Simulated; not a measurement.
# λ, α²F and ρ(T) of TiTe2 (P-3m1)

How good a conductor is TiTe2 (P-3m1) when only phonons scatter, and how much computing does the answer need?

Main program and level: unnamed code; DFT PBE, scalar-relativistic, plane waves, PAW; PAW set soft_1.

**1. Set-up**

The structure is trigonal, space group P-3m1 (No. 164). Conventional cell: a = 3.777 Å, b = 3.777 Å, c = 6.498 Å, α = 90.00°, β = 90.00°, γ = 120.00°. Nearest to Ti lie 6 Te at 2.77 Å. Nearest to Te lie 3 Ti at 2.77 Å. Farther neighbours and most contacts between anions are not listed.

**2. A first look on a coarse mesh**

One cheap point first: pressure, gap and cost.

File input.yaml:

```yaml
crystal:
  lattice:
    - [3.777, 0.0, 0.0]
    - [-1.8885, 3.2709779501, 0.0]
    - [0.0, 0.0, 6.498]
  atoms:
    - { symbol: Ti, position: [0.0, 0.0, 0.0] }
    - { symbol: Te, position: [0.6666666667, 0.3333333333, 0.2628] }
    - { symbol: Te, position: [0.3333333333, 0.6666666667, 0.7372] }
kpoints:
  mp_grid: { grid: [6, 6, 4] }
hamiltonian:
  xc: pbe
  pseudopotentials: { kind: paw, paw: { folder: soft_1 } }
scf:
  occupations: { method: gaussian, width: 0.1 }
output:
  forces: true
  stress: true
  eigenvalues: true
```

Command:

```bash
> dft run input.yaml --threads 4 --pin off --max-ram 12288MiB --backend cpu --events-out ev --progress --plain --runs-dir out
```

Numbers of over 12 decimals in the logs are rounded to 6 here.

The program printed:

```text
[the first part of the log is left out]
E sigma→0 (E₀):  -16461.862508 eV
Entropy (-TS):   -0.007225 eV (-2.408 meV/atom)
Fermi energy:    10.231758 eV
--- Per-component energies (eV) ---
  E_band       = -669.641335
  E_kinetic    = 624.274342
  E_local      = -4229.332733  (includes V_loc(G=0)·N_el)
  E_nonlocal   = 193.432109
  E_hartree    = 2029.324324
  E_xc         = -360.799846
  E_vxc        = -349.046111  (∫ρ·V_xc dr)
  E_paw        = -10385.815504  (= ΣΔE_a)
  E_vpaw       = -967.618046  (= ΣTr[D̂ρ^β])
  E_aug_tail   = 0.000103  (compensation charges beyond the density's cutoff)
  E_ewald      = -4332.941691
  E_smearing   = -0.007225  (= −TS)
  E_closure    = 0.000000  (closes the sum)
  Σ components = -16461.866121   (vs F -16461.866121, Δ=0.00e0)
--- Forces (eV/Å), atoms counted from 1 ---
  atom   1  Ti    -0.00000000     0.00000000     0.00000000
  atom   2  Te     0.00000000     0.00000000    -0.03690489
  atom   3  Te     0.00000000    -0.00000000     0.03690489
  max |Σ_I F_I| component: 1.85e-17 eV/Å
--- Stress (GPa, compression-positive) ---
        0.754024      -0.000000      -0.000000
       -0.000000       0.754024       0.000000
       -0.000000       0.000000       0.924404
  P = ⅓ Tr σ = 0.8108 GPa (8.108 kbar)
--- Band table (eV; the first three rows and the last of 24) ---
  k-point 0: bands = ["-47.2030", "-26.2718", "-26.2718", "-26.2679", "-26.2679", "-26.2521", "-26.2521", "-26.2505", "-26.2505", "-26.2467", "-26.2447", "-23.4547", "-23.4547", "-23.4335", "-2.1666", "-0.6637", "5.0137", "8.5709", "8.5709", "10.5990", "10.6518", "10.6518", "10.8051", "11.3107", "11.3107", "13.3020", "13.3020"]
  k-point 1: bands = ["-47.2030", "-26.2732", "-26.2732", "-26.2666", "-26.2666", "-26.2518", "-26.2518", "-26.2506", "-26.2506", "-26.2464", "-26.2450", "-23.4547", "-23.4547", "-23.4335", "-2.0055", "-0.9580", "5.6531", "8.6060", "8.6060", "9.2201", "10.6460", "10.6460", "11.1430", "11.1430", "11.1926", "13.5236", "13.5236"]
  k-point 2: bands = ["-47.2030", "-26.2742", "-26.2742", "-26.2657", "-26.2657", "-26.2514", "-26.2514", "-26.2508", "-26.2508", "-26.2458", "-26.2456", "-23.4547", "-23.4547", "-23.4335", "-1.6499", "-1.4338", "6.9394", "7.5939", "8.6434", "8.6434", "10.6412", "10.6412", "10.9924", "10.9924", "11.2674", "13.7343", "13.7343"]
  k-point 23: bands = ["-47.2000", "-26.2741", "-26.2673", "-26.2673", "-26.2622", "-26.2522", "-26.2522", "-26.2511", "-26.2499", "-26.2399", "-26.2399", "-23.4865", "-23.4865", "-23.4122", "-0.1203", "-0.1203", "6.1847", "6.1847", "6.5542", "7.0201", "8.5334", "8.5334", "11.2378", "11.2492", "11.2492", "13.2395", "13.2395"]
```

Elapsed: 1.7 s, on 4 threads of Arm Neoverse V1, shared host; peak memory 0.38 GiB.

Numbers from this step:

- pressure: 0.8108 GPa
- volume per atom: 26.76 Å³/atom
- metallic on mesh: yes
- gap on the k-mesh: 0 eV

The start is at 0.81 GPa on this mesh and has no gap.

**3. Relaxation**

Lattice constant and positions set the bands and the force constants, so the cell is relaxed first.

input.yaml, as its differences from that of step 2:

```diff
@@ -10,3 +10,3 @@
 kpoints:
-  mp_grid: { grid: [6, 6, 4] }
+  mp_grid: { grid: [9, 9, 6] }
 hamiltonian:
@@ -20 +20,6 @@
   eigenvalues: true
+relax:
+  adjacent_minimum: "off"
+  f_tol: 0.005
+  max_steps: 80
+  cell: { stress_tol: 0.05 }
```

The program printed:

```text
[...]
Crystal: 3 atoms, lattice volume = 80.279 Å³
Basis set: ecut = 420 eV, 1581 PW (Γ), exchange–correlation on 54×54×90 points (8 copies of the dense FFT grid, shifted against one another)
Bands: 27, of which v1, the nominal top of the filled ones, is band 22 counted from 1 (21 counted from 0)
Symmetry: 12 space group operations
[...]
k-points: 62 of 486
[...]
SCF iter   1: F=—  HF=-16464.847294 eV  |F-HF|=—  |Δ(HF+E_count)|=         —  Δρ=1.33e-1  dr2=4.11e1  ethr=3.10e-3  ⟨swp⟩=6.0  Hψ=7196  notcnv=0
[...]
SCF iter  10: F=-16461.869923 eV  HF=-16461.869923 eV  |F-HF|=1.47e-9  |Δ(HF+E_count)|=   1.95e-7  Δρ=7.95e-6  dr2=5.71e-8  ethr=2.27e-10  ⟨swp⟩=8.6  Hψ=8507  notcnv=0
SCF 1 converged in 10 iterations: F = -16461.869923 eV  dr2 = 5.71e-8
[...]
relax step   1: F+E_penalty+E_count = -16461.86992324 eV  Δ(F+E_penalty+E_count) = +0.000e0 eV  max|allowed force component| = 2.691e-2 eV/Å  Δτ_max = 0.0000 Å  P = +0.927 GPa  Ω = 80.279 Å³  (10 SCF iters, dr2 threshold 1.00e-7 eV, accepted)
Crystal: 3 atoms, lattice volume = 84.613 Å³
Basis set: ecut = 420 eV, 1643 PW (Γ), exchange–correlation on 54×54×90 points (8 copies of the dense FFT grid, shifted against one another)
[...]
iter 1 solved again at ethr=3.72e-4 eV; its pass at ethr=3.10e-3 eV (dr2=1.64e-1 eV) is discarded
[...]
SCF iter   6: F=-16461.878708 eV  HF=-16461.878708 eV  |F-HF|=1.72e-7  |Δ(HF+E_count)|=   5.26e-8  Δρ=1.61e-5  dr2=2.24e-7  ethr=6.82e-10  ⟨swp⟩=7.8  Hψ=8096  notcnv=0
SCF 2 converged in 6 iterations: F = -16461.878708 eV  dr2 = 2.24e-7
relax step   2: F+E_penalty+E_count = -16461.87870755 eV  Δ(F+E_penalty+E_count) = -8.784e-3 eV  max|allowed force component| = 9.699e-2 eV/Å  Δτ_max = 0.0690 Å  P = -0.034 GPa  Ω = 84.613 Å³  energy of the carried Pulay correction = -8.127e-4 eV  (6 SCF iters, dr2 threshold 3.00e-7 eV, accepted)
Crystal: 3 atoms, lattice volume = 84.253 Å³
Basis set: ecut = 420 eV, 1619 PW (Γ), exchange–correlation on 54×54×90 points (8 copies of the dense FFT grid, shifted against one another)
[...]
SCF iter   5: F=-16461.881620 eV  HF=-16461.881620 eV  |F-HF|=2.06e-8  |Δ(HF+E_count)|=   5.52e-8  Δρ=1.15e-5  dr2=9.29e-8  ethr=6.82e-10  ⟨swp⟩=4.2  Hψ=8504  notcnv=0
SCF 3 converged in 5 iterations: F = -16461.881620 eV  dr2 = 9.29e-8
relax step   3: F+E_penalty+E_count = -16461.88162019 eV  Δ(F+E_penalty+E_count) = -2.913e-3 eV  max|allowed force component| = 1.182e-1 eV/Å  Δτ_max = 0.0229 Å  P = -0.614 GPa  Ω = 84.253 Å³  energy of the carried Pulay correction = -7.478e-4 eV  (5 SCF iters, dr2 threshold 3.00e-7 eV, accepted)
[...]
relax step   4: F+E_penalty+E_count = -16461.88377818 eV  Δ(F+E_penalty+E_count) = -2.158e-3 eV  max|allowed force component| = 1.792e-2 eV/Å  Δτ_max = 0.0099 Å  P = -0.103 GPa  Ω = 83.991 Å³  energy of the carried Pulay correction = -7.003e-4 eV  (5 SCF iters, dr2 threshold 3.00e-7 eV, accepted)
[...]
relax step   5: F+E_penalty+E_count = -16461.88409739 eV  Δ(F+E_penalty+E_count) = -3.192e-4 eV  max|allowed force component| = 6.783e-4 eV/Å  Δτ_max = 0.0082 Å  P = +0.014 GPa  Ω = 84.202 Å³  energy of the carried Pulay correction = -7.386e-4 eV  (5 SCF iters, dr2 threshold 5.68e-8 eV, accepted)
[...]
relax step   6: F+E_penalty+E_count = -16461.88411745 eV  Δ(F+E_penalty+E_count) = -2.006e-5 eV  max|allowed force component| = 1.766e-3 eV/Å  Δτ_max = 0.0038 Å  P = +0.019 GPa  Ω = 84.374 Å³  energy of the carried Pulay correction = -7.696e-4 eV  (7 SCF iters, accepted)
[...]
relax step   7: F+E_penalty+E_count = -16461.88410600 eV  Δ(F+E_penalty+E_count) = +1.145e-5 eV  max|allowed force component| = 6.742e-4 eV/Å  Δτ_max = 0.0033 Å  P = +0.007 GPa  Ω = 84.548 Å³  energy of the carried Pulay correction = -8.009e-4 eV  (7 SCF iters, accepted)
[...]
relax step   8: F+E_penalty+E_count = -16461.88409078 eV  Δ(F+E_penalty+E_count) = +1.523e-5 eV  max|allowed force component| = 4.266e-5 eV/Å  Δτ_max = 0.0021 Å  P = +0.001 GPa  Ω = 84.661 Å³  energy of the carried Pulay correction = -8.213e-4 eV  (7 SCF iters, accepted)
Basis set: ecut = 420 eV, 1643 PW (Γ), exchange–correlation on 54×54×96 points (8 copies of the dense FFT grid, shifted against one another)
[...]
SCF iter   6: F=-16461.884736 eV  HF=-16461.884736 eV  |F-HF|=7.28e-12  |Δ(HF+E_count)|=  4.91e-10  Δρ=1.61e-7  dr2=2.12e-11  ethr=1.00e-12  ⟨swp⟩=6.9  Hψ=8021  notcnv=0
SCF 9 converged in 6 iterations: F = -16461.884736 eV  dr2 = 2.12e-11
relax step   9: F+E_penalty+E_count = -16461.88473622 eV  Δ(F+E_penalty+E_count) = -6.454e-4 eV  max|allowed force component| = 4.595e-5 eV/Å  Δτ_max = 0.0000 Å  P = -0.006 GPa  Ω = 84.661 Å³  stress off target by 7.25e-3 GPa  SCF on the basis re-selected at this cell (its energy is not comparable with the rows above)  (6 SCF iters)
basis re-selected at this cell: Δ(F+E_penalty+E_count) = -6.454e-4 eV, ΔP = -0.007 GPa vs the last step (what re-selecting the basis moved, of the pressure what is left beyond the Pulay correction that the steps carried, after the strain that the cell walked since its last selection, with what the two solves' SCF thresholds leave and, on support functions, any second-order correction that the steps lacked; it is no measure of the basis error at this ecutwfc). The dense FFT grid was sized anew with the basis: this SCF ran on 27×27×48 points, the steps before it on 27×27×45, so part of this shift can come from that change (see relax.cell in the input reference). [rest of the remark cut]
SCF converged after 6 iterations
Free energy (F): -16461.884736 eV
[...]
Internal energy: -16461.875769 eV  (E = F + TS)
E sigma→0 (E₀):  -16461.880253 eV
Entropy (-TS):   -0.008967 eV (-2.989 meV/atom)
Fermi energy:    9.425888 eV
[...]
--- Forces (eV/Å), atoms counted from 1 ---
  atom   1  Ti     0.00000000     0.00000000     0.00000000
  atom   2  Te    -0.00000000     0.00000000    -0.00004595
  atom   3  Te     0.00000000    -0.00000000     0.00004595
  max |Σ_I F_I| component: 1.39e-17 eV/Å
--- Stress (GPa, compression-positive) ---
       -0.005095      -0.000000       0.000000
       -0.000000      -0.005095       0.000000
        0.000000       0.000000      -0.007245
  P = ⅓ Tr σ = -0.0058 GPa (-0.058 kbar)
--- Band table (eV; the first three rows and the last of 62) ---
  k-point 0: bands = [... 18 lower, 7.8764, 9.4414, 9.7444, 9.8425, 9.8425, 10.5420, 10.5420, 12.6011, ... 1 higher]
  k-point 1: bands = [... 18 lower, 7.8849, 8.7155, 9.8412, 9.8412, 10.0856, 10.4972, 10.4972, 12.6627, ... 1 higher]
  k-point 2: bands = [... 18 lower, 7.9025, 7.9025, 9.8387, 9.8387, 10.2655, 10.4123, 10.4123, 12.7828, ... 1 higher]
  k-point 61: bands = [... 18 lower, 5.7058, 6.4357, 7.6368, 7.6368, 10.4555, 10.4609, 10.4609, 12.2249, ... 1 higher]
--- Relaxed structure (8 steps of the walk, 8 accepted, 1 SCFs on fresh bases) ---
  F+E_penalty+E_count = -16461.88473622 eV   max|allowed force component| = 4.595e-5 eV/Å   (the final SCF, on the basis selected at the relaxed cell)
  cell:  # Å, volume = 84.6615 Å³
    - [3.768285, 0, 2.7677396142437627e-17]
    - [-1.884142, 3.263430, -1.3838698071218817e-17]
    - [4.7616552855014545e-17, 0, 6.884425]
  atoms:
    - { symbol: Ti, position: [0, 0, 0] }
    - { symbol: Te, position: [0.666667, 0.333333, 0.251501] }
    - { symbol: Te, position: [0.333333, 0.666667, 0.748499] }
```

It took 19 s on 4 threads; peak memory 0.47 GiB; 72 s of CPU time.

The steps of the relaxation:

| step | energy less that of the first step (eV) | largest force component (eV/Å) | pressure (GPa) | volume (Å³) |
| --- | --- | --- | --- | --- |
| 1 | 0.0000 | 0.0269 | 0.93 | 80.28 |
| 2 | -0.0088 | 0.0970 | -0.03 | 84.61 |
| 3 | -0.0117 | 0.1182 | -0.61 | 84.25 |
| 4 | -0.0139 | 0.0179 | -0.10 | 83.99 |
| 5 | -0.0142 | 0.0007 | 0.01 | 84.20 |
| 6 | -0.0142 | 0.0018 | 0.02 | 84.37 |
| 7 | -0.0142 | 0.0007 | 0.01 | 84.55 |
| 8 | -0.0142 | 0.0000 | 0.00 | 84.66 |
| 9* | -0.0148 | 0.0000 | -0.01 | 84.66 |

Relaxation steps marked * repeat the geometry before them on a plane-wave basis chosen anew for their cell, so energy and pressure can jump there.

Forces are held to the 12 operations that the run works with; a distortion that breaks them can't arise in this run.

```csv
"conventional cell, symmetrised",before,after,change
a (Å),3.777,3.768,-0.2 %
b (Å),3.777,3.768,-0.2 %
c (Å),6.498,6.884,+5.9 %
volume (Å³/atom),26.76,28.22,+5.5 %
```

The atoms that moved most (Å, as changes of fractional coordinates times the final cell):

| atom | dx | dy | dz | length |
| --- | --- | --- | --- | --- |
| Te3 | 0.000 | 0.000 | 0.078 | 0.078 |
| Te2 | 0.000 | 0.000 | -0.078 | 0.078 |

Final coordinates:

```
Ti Te
1.0
     3.76828    0.00000    0.00000
    -1.88414    3.26343    0.00000
     0.00000    0.00000    6.88443
Ti Te
1 2
Direct
  0.00000 0.00000 0.00000
  0.66667 0.33333 0.25150
  0.33333 0.66667 0.74850
```

This step gave:

* pressure: -0.005812 GPa
* volume per atom: 28.22 Å³/atom

The largest force is now 4.6e-5 eV/Å and the largest stress component 0.0072 GPa.

**4. Tight relaxation**

No force is left; the cell is relaxed once more with another smearing and tight thresholds.

File input.yaml:

```yaml
crystal:
  lattice:
    - [3.7682845595, 0.0, 0.0]
    - [-1.8841422797, 3.2634301572, 0.0]
    - [0.0, 0.0, 6.8844253339]
  atoms:
    - { symbol: Ti, position: [0.0, 0.0, 0.0] }
    - { symbol: Te, position: [0.6666666667, 0.3333333333, 0.2515007917] }
    - { symbol: Te, position: [0.3333333333, 0.6666666667, 0.7484992083] }
kpoints:
  mp_grid: { grid: [9, 9, 4] }
hamiltonian:
  xc: pbe
  pseudopotentials: { kind: paw, paw: { folder: soft_1 } }
scf:
  occupations: { method: methfessel_paxton, width: 0.2 }
output:
  forces: true
  stress: true
  eigenvalues: true
  write_density: true
  write_potential: true
  elf: true
  volumetric_format: npy
relax:
  adjacent_minimum: "off"
  f_tol: 0.001
  max_steps: 60
  cell: { stress_tol: 0.01 }
```

The program printed:

```text
[the first part of the log is left out]
  E_vxc        = -348.547343  (∫ρ·V_xc dr)
  E_paw        = -10385.585994  (= ΣΔE_a)
  E_vpaw       = -967.260832  (= ΣTr[D̂ρ^β])
  E_aug_tail   = 0.000106  (compensation charges beyond the density's cutoff)
  E_ewald      = -4205.642672
  E_smearing   = -0.001638  (= −TS)
  E_closure    = -0.000000  (closes the sum)
  Σ components = -16461.881531   (vs F -16461.881531, Δ=0.00e0)
--- Forces (eV/Å), atoms counted from 1 ---
  atom   1  Ti     0.00000000    -0.00000000     0.00000000
  atom   2  Te     0.00000000    -0.00000000    -0.00092927
  atom   3  Te    -0.00000000    -0.00000000     0.00092927
  max |Σ_I F_I| component: 9.25e-18 eV/Å
--- Stress (GPa, compression-positive) ---
        0.000847      -0.000000      -0.000000
       -0.000000       0.000847       0.000000
       -0.000000       0.000000      -0.004575
  P = ⅓ Tr σ = -0.0010 GPa (-0.010 kbar)
--- Band table (eV; the first three rows and the last of 43) ---
[...]
--- Relaxed structure (7 steps of the walk, 7 accepted, 1 SCFs on fresh bases) ---
[...]
cell:  # Å, volume = 83.8125 Å³
    - [3.780102, -2.8958103968781758e-11, -2.7344350762734708e-18]
    - [-1.890051, 3.273665, 2.734435076273473e-18]
    - [-4.995645582418957e-18, 2.884237321836582e-18, 6.772842]
  atoms:
    - { symbol: Ti, position: [0, 0, 0] }
    - { symbol: Te, position: [0.666667, 0.333333, 0.254197] }
    - { symbol: Te, position: [0.333333, 0.666667, 0.745803] }
```

Wall time 13 s (4 threads); peak memory 0.45 GiB.

Step by step:

| step | energy less that of the first step (eV) | largest force component (eV/Å) | pressure (GPa) | volume (Å³) |
| --- | --- | --- | --- | --- |
| 1 | 0.0000 | 0.0099 | 0.00 | 84.66 |
| 2 | 0.0000 | 0.0200 | 0.02 | 84.85 |
| 3 | -0.0001 | 0.0051 | 0.00 | 84.69 |
| 4 | -0.0003 | 0.0075 | -0.03 | 84.40 |
| 5 | -0.0005 | 0.0260 | -0.05 | 83.46 |
| 6 | -0.0006 | 0.0005 | 0.00 | 83.76 |
| 7 | -0.0006 | 0.0009 | 0.00 | 83.81 |
| 8 | -0.0005 | 0.0009 | 0.00 | 83.81 |

The log counts 1 steps on a newly chosen plane-wave basis, not all of them marked here; energy and pressure can jump at such steps.

```csv
"conventional cell, symmetrised",before,after,change
a (Å),3.768,3.780,+0.3 %
b (Å),3.768,3.780,+0.3 %
c (Å),6.884,6.773,-1.6 %
volume (Å³/atom),28.22,27.94,-1.0 %
```

The atoms that moved most (Å, as changes of fractional coordinates times the final cell):

```
atom     dx     dy      dz  length
 Te3  0.000  0.000  -0.018   0.018
 Te2  0.000  0.000   0.018   0.018
```

The relaxed structure:

```xyz
3
Lattice="3.7801 0.0000 0.0000 -1.8901 3.2737 0.0000 0.0000 0.0000 6.7728" Properties=species:S:1:pos:R:3 pbc="T T T"
Ti    0.0000    0.0000    0.0000
Te    1.8901    1.0912    1.7216
Te    0.0000    2.1824    5.0512
```

Numbers from this step:

| Quantity | Value |
| --- | --- |
| pressure | -9.60e-4 GPa |
| volume per atom | 27.94 Å³/atom |

Valence density in the ac plane at fractional y = 0.333, with atoms of Te within 0.2 Å of it. It is the smooth field of the valence electrons, not physical close to the nuclei.

Ten steps, logarithmic in the rise over the least value, from '0' (0 e/Å³) to '9' (17 e/Å³), each cell a mean:
```
11111100000000
11211100000001
12221100000001
12222110000001
22222110000011
22222110000001
22222110000001
12221100000001
11111000000000
00000000000000
00000000000000
00000000000000
00000001111100
00000011222210
00000123344321
10001134676532
10001236898742
11011246999753
11011246899743
11111234676532
11111123344322
11111112222221
11111111111111
11111111111111
```
Columns run along a (3.8 Å), rows up along c (6.8 Å). Atoms in or near the plane, at fractional coordinates: Te at (0.67, 0.25).

ELF in the ac plane at fractional y = 0.333, with atoms of Te within 0.2 Å of it. It is the smooth field of the valence electrons, not physical close to the nuclei.

Ten even steps from '_' (0.02) to '@' (0.74), each cell a mean:
```
..............::::::::::....
------------::..........::::
**########**==::..____..--++
%%@@@@@@%%##++--..____::==**
%%%%%%%%%%%%++--..____::==##
%%%%%%%%%%##++--..____..==##
%%%%%%%%%%##++::______..==##
%%%%%%%%%%##==::______..--**
##%%@@%%%%**--..________::==
++##%%##**--..__________..::
::--====::..______..________
____....____..::==++==--..__
..________::++%%@@@@@@%%**--
--______::++%%@@@@@@@@@@@@##
**::__..==%%@@%%##**##%%%%@@
##--..::**%%##**==::--++##%%
##==::--**%%**==..____::++##
%%++--==####++::______..==##
%%++--==##%%++--______::++##
%%++--==##%%##++--::::==**%%
**--..::++%%%%**++==++**##%%
--..__..::**%%%%##**####%%##
..______..::++##########**==
__________..::==++++++==--::
```
Columns run along a (3.8 Å), rows up along c (6.8 Å). Atoms in or near the plane, at fractional coordinates: Te at (0.67, 0.25).

Electrostatic potential energy in the ac plane at fractional y = 0.333, with atoms of Te within 0.2 Å of it. With pseudopotentials it is smooth inside the atoms' cores, unlike the true potential.

Ten even steps from '0' (-22 eV) to '9' (14 eV), each cell a mean:
```
87777899999998
87778899999998
88788899999999
87778899999999
87667899999998
76667899999998
87667899999998
87778899999999
98888999999999
99999999999999
99999999999999
99999999999999
99999999989999
99999998767889
99999875211368
89999840021036
89998720688205
89998611999404
89998610798204
89998740021026
88888874101367
88888887666788
87778888888888
87677899999998
```
Columns run along a (3.8 Å; values clipped at the 3rd and 97th percentile), rows up along c (6.8 Å). Atoms in or near the plane, at fractional coordinates: Te at (0.67, 0.25).

The largest force is now 9.3e-4 eV/Å and the largest stress component 0.0046 GPa, small enough for phonons.

[end of part 1 of 5]

[Logs are printed without paths, hosts, clocks, repeated set-up lines and the standing remarks that a program may print on its own settings, such as how far it seeks lower states.]

[Hosts, paths, dates, database ids (printed as entryN), source tags and the programs' standing remarks are cut or masked in the printed files.]
